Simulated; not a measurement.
# The (311) face of bcc K (18-atom slab): surface electronic structure

How far below the vacuum do the levels of the (311) face of bcc K (18-atom slab) lie, and where along the normal do they sit?

Method: DFT, LDA, plane-wave PAW, default files, scalar-relativistic.

The cell holds 18 atoms: 18 K. Cell: a = 7.389 Å, b = 16.523 Å, c = 27.391 Å, α = 90.0°, β = 90.0°, γ = 132.1°. It derives from K. How the cell was made: stoichiometric; both faces alike. Regions: L1, 1 atom (1 K); L2, 1 atom (1 K); L3, 1 atom (1 K); mid, 4 atoms (4 K); rest, 11 atoms (11 K). Vacuum lies along c.

| Quantity | Value |
| --- | --- |
| work function | 2.37 eV |

In words: The Fermi level of the (311) face of bcc K (18-atom slab) lies 2.37 eV below the vacuum. Only the strongest levels a point were stored, too few to count surface states. At 21.2 eV the valence spectrum has its highest listed peak within 10.8 eV at 0.5 eV (K 4s). At 1486.7 eV the valence spectrum has its highest listed peak within 13 eV at 0.5 eV (K 4s), and the deeper K 3p line at 15.7 eV is higher still (without the spin–orbit splitting that a measurement shows). The shell named is the one with most of the intensity, cross sections included, not always the one with most states there. The slab's own atoms span 11.9 Å, so bulk bands appear as a few quantum-well levels, and states of the two faces can mix.

Q: Write an input and a launch command for the first run that leads to these results.

One input that does so (others would too):

input.yaml reads:

```yaml
crystal:
  lattice:
    - [7.3892658634, 0.0, 0.0]
    - [-11.0838987951, 12.2537111725, 0.0]
    - [0.0, 0.0, 27.3908725911]
  atoms:
    - { symbol: K, position: [0.2263895401, 0.8175930267, 0.717494003] }
    - { symbol: K, position: [0.6556698093, 0.4371132061, 0.6990126783] }
    - { symbol: K, position: [0.0814553936, 0.0543035957, 0.6733155818] }
    - { symbol: K, position: [0.525292461, 0.6835283072, 0.6520003818] }
    - { symbol: K, position: [-0.0168304942, 0.3221130038, 0.6251626577] }
    - { symbol: K, position: [0.468907363, 0.9792715752, 0.5855437658] }
    - { symbol: K, position: [0.9318181817, 0.6212121211, 0.57189424] }
    - { symbol: K, position: [0.3863636365, 0.2575757576, 0.543136544] }
    - { symbol: K, position: [0.8409090912, 0.8939393941, 0.514378848] }
    - { symbol: K, position: [0.2954545452, 0.5303030301, 0.485621152] }
    - { symbol: K, position: [0.75, 0.1666666666, 0.456863456] }
    - { symbol: K, position: [0.2045454547, 0.8030303031, 0.42810576] }
    - { symbol: K, position: [0.6674562735, 0.4449708489, 0.4144562342] }
    - { symbol: K, position: [0.1531941306, 0.1021294203, 0.3748373423] }
    - { symbol: K, position: [0.6110711754, 0.7407141169, 0.3479996182] }
    - { symbol: K, position: [0.0549082428, 0.3699388284, 0.3266844182] }
    - { symbol: K, position: [0.4806938271, 0.987129218, 0.3009873217] }
    - { symbol: K, position: [0.9099740963, 0.6066493974, 0.282505997] }
kpoints:
  mp_grid: { grid: [8, 8, 1] }
scf:
  occupations: { method: fermi_dirac, width: 0.05 }
  n_extra_bands: 67
hamiltonian:
  xc: lda
  pseudopotentials: { kind: paw }
output:
  forces: true
  write_potential: true
  volumetric_format: []
  dos:
    projected:
      site_lists:
        layer_1: [0]
        layer_2: [1]
        layer_3: [2]
        middle: [7, 8, 9, 10]
        other_layers: [3, 4, 5, 6, 11, 12, 13, 14, 15, 16, 17]
    de: 0.05
    e_range: [-30, 12]
    method: { smearing: { sigma: 0.15, scheme: gaussian } }
  eigenstates:
    kpoints:
      - [0.5, 0.0, 0.0]
      - [0.45, 0.0, 0.0]
      - [0.4, 0.0, 0.0]
      - [0.35, 0.0, 0.0]
      - [0.3, 0.0, 0.0]
      - [0.25, 0.0, 0.0]
      # [... 26 more points ...]
      - [0.375, -0.375, 0.0]
      - [0.4375, -0.4375, 0.0]
    e_range: [-8.0, 4.0]
    unfold:
      supercell_matrix: [[1, 0, 0], [0, 1, 0], [0, 0, 1]]
      layers:
        axis: 3
        edges: [0.136472, 0.361419, 0.421086, 0.578914, 0.63858, 0.863526]
```

The run is started by

```console
> dft run input.yaml --threads 8 --pin off --max-ram 20480MiB --backend cpu --events-out ev --progress --plain --runs-dir out
```

The run (SCF, states at listed k-points and DOS, LDA, K, 18 atoms, k-mesh 8×8×1, cutoff 420 eV) took 3.9 min on 8 threads of Arm Neoverse V2, shared host.

[Logs are printed without paths, hosts, clocks, repeated set-up lines and the standing remarks that a program may print on its own settings, such as how far it seeks lower states.]

[Hosts, paths, dates, database ids (printed as entryN), source tags and the programs' standing remarks are cut or masked in the printed files.]

[Maps of the electrostatic potential energy from the program leave out the sawtooth potential of an applied field or a dipole correction, so their vacuum need not be flat; work functions include it.]
